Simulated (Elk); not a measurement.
**Fe2As: moments or none**

Aim: find out whether Fe2As carries moments when they start parallel, and what they gain.

Program: Elk 11.2.3 (patched build). Level of theory: PBE; all-electron APW+lo, Dirac cores, scalar-relativistic bands. Results are calculated unless marked as measured.

The database entry behind the starting cell is an old determination (1935), so it need not match the best structure at ambient conditions.

### Step 1. Set-up

It takes space group P4/nmm (No. 129, tetragonal). Conventional cell: a = 3.627 Å, b = 3.627 Å, c = 5.973 Å, α = 90.00°, β = 90.00°, γ = 90.00°. Nearest to Fe lie 4 As at 2.41 Å and 8 Fe at 2.56 to 2.68 Å. Nearest to Fe lie 5 As at 2.42 to 2.59 Å and 4 Fe at 2.68 Å. As has 9 Fe at 2.41 to 2.59 Å nearest. Farther neighbours are not listed.

### Step 2. Start 1: ferro ++++

The parallel start comes first: it fits the smallest cell, keeps the most symmetry and shows whether parallel moments form.

Moments are seeded by fields in the spheres (the last three columns under atoms), set against the wanted direction and reduced each loop.

Input file elk.in:

```
tasks
  0
  33
  73

xctype
  20

rgkmax
  7.0

nempty
  8

swidth
  0.003675

reducebf
  0.5

epsengy
  1e-05

maxscl
  100

lmaxi
  3

spinpol
  .true.

sppath
  './'

avec
  6.85403665402 0.00000000000 0.00000000000
  0.00000000000 6.85403665402 0.00000000000
  0.00000000000 0.00000000000 11.28733414239

atoms
  2
  'Fe.in'
  4
  0.0000000000 0.0000000000 0.0000000000   0.000000 0.000000 -0.140000
  0.5000000000 0.5000000000 0.0000000000   0.000000 0.000000 -0.140000
  0.0000000000 0.5000000000 0.3300000000   0.000000 0.000000 -0.140000
  0.5000000000 0.0000000000 0.6700000000   0.000000 0.000000 -0.140000
  'As.in'
  2
  0.0000000000 0.5000000000 0.7350000000   0.000000 0.000000 0.000000
  0.5000000000 0.0000000000 0.2650000000   0.000000 0.000000 0.000000

ngridk
  12 12 8

plot3d
  0 0 0
  1 0 0
  0 1 0
  0 0 1
  19 19 30
```

Run with:

```bash
OMP_NUM_THREADS=4 elk
```

Numbers of over 12 decimals in the logs are rounded to 6 here.

The log of the run:

```text
Warning(init1): few empty states an atom for a second variation :    8.000000000
 they are its basis, with spin, DFT+U, afieldc (12 by default), in Hartree-Fock and RDMFT; 30 and more for pressures
Warning(gndstate): core states of species 2 leak from the muffin-tin :   0.3598428658E-03

--- INFO.OUT ---
┌─────────────────────────┐
│ Elk code version 11.2.3 │
└─────────────────────────┘

All units are atomic (Hartree, Bohr, etc.)

┌─────────────────────────────────────────────────┐
│ Ground-state run starting from atomic densities │
└─────────────────────────────────────────────────┘

Lattice vectors :
   6.854036654       0.000000000       0.000000000
   0.000000000       6.854036654       0.000000000
   0.000000000       0.000000000       11.28733414

Reciprocal lattice vectors :
  0.9167131173       0.000000000       0.000000000
   0.000000000      0.9167131173       0.000000000
   0.000000000       0.000000000      0.5566580406

Unit cell volume      :    530.2543342
Brillouin zone volume :   0.4677947872

Muffin-tin inner radius fraction :   0.1000000000E-01

Nuclei treated as point charges

Species : 1 (Fe)
 parameters loaded from : Fe.in
 name : iron
 nuclear charge    :   -26.00000000
 electronic charge :    26.00000000
 atomic mass :    101799.2075
 muffin-tin radius :    2.249389717
 number of radial points in muffin-tin :    993
 inner part over the whole radius :   0.9930483366E-02
 number on inner part of muffin-tin    :    699
 approximate nuclear radius :   0.7160107270E-04
 number of mesh points to nuclear radius :    333
 atomic positions (lattice), magnetic fields (Cartesian) :
  1 :   0.25000000 -0.25000000  0.50000000    0.00000000  0.00000000 -0.14000000
  2 :  -0.25000000  0.25000000  0.50000000    0.00000000  0.00000000 -0.14000000
  3 :   0.25000000  0.25000000 -0.17000000    0.00000000  0.00000000 -0.14000000
  4 :  -0.25000000 -0.25000000  0.17000000    0.00000000  0.00000000 -0.14000000

Species : 2 (As)
 parameters loaded from : As.in
 name : arsenic
 nuclear charge    :   -33.00000000
 electronic charge :    33.00000000
 atomic mass :    136573.7220
 muffin-tin radius :    2.249389717
 number of radial points in muffin-tin :    993
 inner part over the whole radius :   0.9893673554E-02
 number on inner part of muffin-tin    :    701
 approximate nuclear radius :   0.7712558785E-04
 number of mesh points to nuclear radius :    343
 atomic positions (lattice), magnetic fields (Cartesian) :
  1 :   0.25000000  0.25000000  0.23500000    0.00000000  0.00000000  0.00000000
  2 :  -0.25000000 -0.25000000 -0.23500000    0.00000000  0.00000000  0.00000000

Total number of atoms per unit cell :    6
Total muffin-tin volume :    286.0447465
 ratio of muffin-tin to unit cell volume :   0.5394482008

Spin treatment :
 spin-polarised
 global magnetic field (Cartesian) :    0.000000000       0.000000000       0.000000000
 collinear magnetisation in z-direction

Number of Bravais lattice symmetries :   16
Number of crystal symmetries         :   16
Crystal has inversion symmetry
Real symmetric eigensolver will be used

k-point grid :     12    12     8
k-point offset :    0.000000000       0.000000000       0.000000000
k-point set is reduced with full crystal symmetry group
Total number of k-points :      140

Muffin-tin radius times maximum |G+k| :    7.000000000
 using average radius
Maximum |G+k| for APW functions       :    3.111955188
Maximum (1/2)|G+k|²                   :    4.842132547
Maximum |G| for potential and density :    12.00000000
Constant for pseudocharge density :    7
 order of it for each species :   14  14
 order of it for pair densities of each species (exact exchange by exxq0 0: 14) :   10  10
Radial integration step length :    1

G-vector grid sizes :     27    27    45
Number of G-vectors :    15435

Maximum angular momentum used for
 APW functions            :    8
 outer part of muffin-tin :    6
 inner part of muffin-tin :    3

Total nuclear charge    :   -170.0000000
Total core charge       :    76.00000000
Total valence charge    :    94.00000000
Total excess charge     :    0.000000000
Total electronic charge :    170.0000000

Effective Wigner radius, rₛ :   0.9063909601

Number of empty states         :     48
Total number of valence states :    192
Total number of core states    :     76

Third-order local-orbitals added for an l without core states : T
Total number of local-orbitals :    132

Exchange-correlation functional :     20     0     0
 Perdew-Burke-Ernzerhof, Phys. Rev. Lett. 77, 3865 (1996)
 gradient requirement :    1
 generalised gradient approximation (GGA)

Smearing type :    3
 Fermi-Dirac
Smearing width :   0.3675000000E-02
Effective electronic temperature (K) :    1160.473216

Mixing type :    3
 Broyden mixing, J. Phys. A: Math. Gen. 17, L317 (1984)

Kohn-Sham potential initialised from atomic data

┌──────────────────────────────┐
│ Self-consistent loop started │
└──────────────────────────────┘

┌─────────────────┐
│ Loop number : 1 │
└─────────────────┘

Energies :
 Fermi                       :     0.226807
 sum of occupied eigenvalues :     -5562.9339690967
 electron kinetic            :      9783.9131400975
 core electron kinetic       :      8859.3847402450
 Coulomb                     :     -19005.978241800
 Coulomb potential           :     -14811.585522891
 nuclear-nuclear             :     -1534.8068048302
 electron-nuclear            :     -20181.146702015
 Hartree                     :      2709.9752650446
 Madelung                    :     -11600.185480355
 xc potential                :     -534.81290926104
 xc effective B-field        :    -0.402169
 external B-field            :      0.000000
 exchange                    :     -383.88882958588
 correlation                 :     -8.135490
 electron entropic           :    -0.75687082597663E-02
 total energy                :     -9614.0969896487
 (external B-field energy excluded from total)

Density of states at Fermi energy :    171.1591485
 (states/Hartree/unit cell)

Estimated indirect band gap :   0.7485974164E-04
 from k-point 36 to k-point 107
Estimated direct band gap   :   0.1347169580E-02
 at k-point 105

Charges :
 core                        :    76.00000000
 valence                     :    94.00000000
 interstitial                :    8.288586286
 muffin-tins (core leakage)
  species : 1 (Fe)
   atom 1                    :    25.68213238     ( -0.2220840578E-06)
   atom 2                    :    25.68213238     ( -0.2220840578E-06)
   atom 3                    :    24.16782582     ( -0.2220839264E-06)
   atom 4                    :    24.16782582     ( -0.2220839264E-06)
  species : 2 (As)
[...]
┌─────────────────┐
│ Loop number : 2 │
└─────────────────┘

Energies :
 Fermi                       :     0.228806
 sum of occupied eigenvalues :     -5562.6946802472
 electron kinetic            :      9784.4507221894
 core electron kinetic       :      8859.7022379428
 Coulomb                     :     -19005.970026172
 Coulomb potential           :     -14813.518504865
 nuclear-nuclear             :     -1534.8068048302
 electron-nuclear            :     -20179.184133357
 Hartree                     :      2708.0209120154
 Madelung                    :     -11599.210773740
 xc potential                :     -533.17752840954
 xc effective B-field        :    -0.398314
 external B-field            :      0.000000
 exchange                    :     -383.83786524573
 correlation                 :     -8.135042
 electron entropic           :    -0.80469162172821E-02
 total energy                :     -9613.5002583824
 (external B-field energy excluded from total)

Density of states at Fermi energy :    181.7029094
 (states/Hartree/unit cell)

Estimated indirect band gap :   0.8749635335E-05
 from k-point 74 to k-point 12
Estimated direct band gap   :   0.9004345350E-03
 at k-point 120

Charges :
 core                        :    76.00000000
 valence                     :    94.00000000
 interstitial                :    8.313312531
 muffin-tins (core leakage)
  species : 1 (Fe)
   atom 1                    :    25.50310749     ( -0.2220841164E-06)
   atom 2                    :    25.50310749     ( -0.2220841164E-06)
   atom 3                    :    24.32364367     ( -0.2220840862E-06)
   atom 4                    :    24.32364367     ( -0.2220840862E-06)
  species : 2 (As)
   atom 1                    :    31.01659258     (  0.3767836182E-03)
   atom 2                    :    31.01659258     (  0.3767836182E-03)
 total in muffin-tins        :    161.6866875
 total calculated charge     :    169.9987398
 total charge                :    170.0000000
 error                       :   0.1260194760E-02

Moments :
 interstitial                :  -0.9328201045E-01
 muffin-tins
  species : 1 (Fe)
   atom 1                    :    1.694710659
   atom 2                    :    1.694710659
   atom 3                    :    2.653497179
   atom 4                    :    2.653497179
  species : 2 (As)
   atom 1                    :  -0.8611226147E-01
   atom 2                    :  -0.8611226147E-01
 total in muffin-tins        :    8.524191152
 total moment                :    8.430909142

RMS change in Kohn-Sham potential (target) :    5.562806373     (  0.1000000000E-05)
Absolute change in total energy (target)   :   0.5967312662     (  0.1000000000E-04)

[... loops 3 to 46 left out ...]

┌──────────────────┐
│ Loop number : 47 │
└──────────────────┘

Energies :
 Fermi                       :     0.355877
 sum of occupied eigenvalues :     -5544.1824698172
 electron kinetic            :      9783.9624395702
 core electron kinetic       :      8859.3453959999
 Coulomb                     :     -19005.652554701
 Coulomb potential           :     -14819.168414087
 nuclear-nuclear             :     -1534.8068048302
 electron-nuclear            :     -20172.761639042
 Hartree                     :      2701.9158891718
 Madelung                    :     -11596.068347658
 xc potential                :     -508.71359119754
 xc effective B-field        :    -0.262904
 external B-field            :      0.000000
 exchange                    :     -383.56230595792
 correlation                 :     -8.136097
 electron entropic           :    -0.79651589896142E-02
 total energy                :     -9613.3964832214
 (external B-field energy excluded from total)

Density of states at Fermi energy :    180.6172810
 (states/Hartree/unit cell)

Estimated indirect band gap :   0.3767920812E-04
 from k-point 108 to k-point 136
Estimated direct band gap   :   0.6780275260E-03
 at k-point 5

Charges :
 core                        :    76.00000000
 valence                     :    94.00000000
 interstitial                :    8.394349559
 muffin-tins (core leakage)
  species : 1 (Fe)
   atom 1                    :    24.91853425     ( -0.2220837967E-06)
   atom 2                    :    24.91853425     ( -0.2220837967E-06)
   atom 3                    :    24.64997317     ( -0.2220843189E-06)
   atom 4                    :    24.64997317     ( -0.2220843189E-06)
  species : 2 (As)
   atom 1                    :    31.23431781     (  0.3598428707E-03)
   atom 2                    :    31.23431781     (  0.3598428707E-03)
 total in muffin-tins        :    161.6056504
 total calculated charge     :    169.9987626
 total charge                :    170.0000000
 error                       :   0.1237389055E-02

Moments :
 interstitial                :  -0.6428745800E-01
 muffin-tins
  species : 1 (Fe)
   atom 1                    :    1.080258378
   atom 2                    :    1.080258378
   atom 3                    :    2.334218374
   atom 4                    :    2.334218374
  species : 2 (As)
   atom 1                    :  -0.7063178343E-01
   atom 2                    :  -0.7063178343E-01
 total in muffin-tins        :    6.687689937
 total moment                :    6.623402479

RMS change in Kohn-Sham potential (target) :   0.3944620853E-06 (  0.1000000000E-05)
Absolute change in total energy (target)   :   0.6998327081E-05 (  0.1000000000E-04)

Convergence targets achieved

┌──────────────────┐
│ Loop number : 48 │
└──────────────────┘

Energies :
 Fermi                       :     0.355877
 sum of occupied eigenvalues :     -5544.1824725917
 electron kinetic            :      9783.9624396067
 core electron kinetic       :      8859.3453945262
 Coulomb                     :     -19005.652557122
 Coulomb potential           :     -14819.168409487
 nuclear-nuclear             :     -1534.8068048302
 electron-nuclear            :     -20172.761648613
 Hartree                     :      2701.9158963214
 Madelung                    :     -11596.068352379
 xc potential                :     -508.71359843637
 xc effective B-field        :    -0.262904
 external B-field            :      0.000000
 exchange                    :     -383.56230646353
 correlation                 :     -8.136097
 electron entropic           :    -0.79652027014824E-02
 total energy                :     -9613.3964861441
 (external B-field energy excluded from total)

Density of states at Fermi energy :    180.6184400
 (states/Hartree/unit cell)

Estimated indirect band gap :   0.3753458632E-04
 from k-point 108 to k-point 136
Estimated direct band gap   :   0.6779124097E-03
 at k-point 5

Charges :
 core                        :    76.00000000
 valence                     :    94.00000000
 interstitial                :    8.394349495
 muffin-tins (core leakage)
  species : 1 (Fe)
   atom 1                    :    24.91853459     ( -0.2220838518E-06)
   atom 2                    :    24.91853459     ( -0.2220838518E-06)
   atom 3                    :    24.64997311     ( -0.2220843882E-06)
   atom 4                    :    24.64997311     ( -0.2220843882E-06)
  species : 2 (As)
   atom 1                    :    31.23431755     (  0.3598428658E-03)
   atom 2                    :    31.23431755     (  0.3598428658E-03)
 total in muffin-tins        :    161.6056505
 total calculated charge     :    169.9987626
 total charge                :    170.0000000
 error                       :   0.1237388198E-02

Moments :
 interstitial                :  -0.6428910738E-01
 muffin-tins
  species : 1 (Fe)
   atom 1                    :    1.080279567
   atom 2                    :    1.080279567
   atom 3                    :    2.334209390
   atom 4                    :    2.334209390
  species : 2 (As)
   atom 1                    :  -0.7063319979E-01
   atom 2                    :  -0.7063319979E-01
 total in muffin-tins        :    6.687711514
 total moment                :    6.623422407

┌──────────────────────────────┐
│ Self-consistent loop stopped │
└──────────────────────────────┘

Warning : core states of species 2 leak from the muffin-tin :   0.3598428658E-03

Wrote STATE.OUT
```

Wall time 58 min (4 threads of Arm Neoverse V1, shared host); peak memory 0.62 GiB; 3.8 h of CPU time.

Spin moment in the muffin-tin sphere by atom:

```csv
atom,spin moment in the muffin-tin sphere (μB)
Fe1,1.08
Fe2,1.08
Fe3,2.33
Fe4,2.33
As5,-0.07
As6,-0.07
```

Numbers from this step:

| Item | Value |
| --- | --- |
| density of states at the Fermi level | 6.638 states/eV/cell |
| moment between the spheres | -0.06429 μB |
| magnetization | 6.623 μB |
| final state | ferromagnetic |

After 48 cycles the largest moment stands at 2.33 μB.

[end of part 1 of 2]

[Logs and program files are shortened in this print: banners, set-up blocks, solver, clock and traceback lines can be left out without a mark of their own.]

[Logs are printed without paths, hosts, clocks, repeated set-up lines and the standing remarks that a program may print on its own settings, such as how far it seeks lower states.]

[Hosts, paths, dates, database ids (printed as entryN), source tags and the programs' standing remarks are cut or masked in the printed files.]

[Where a cell is said to come from a database of computed structures, the database is the Materials Project.]
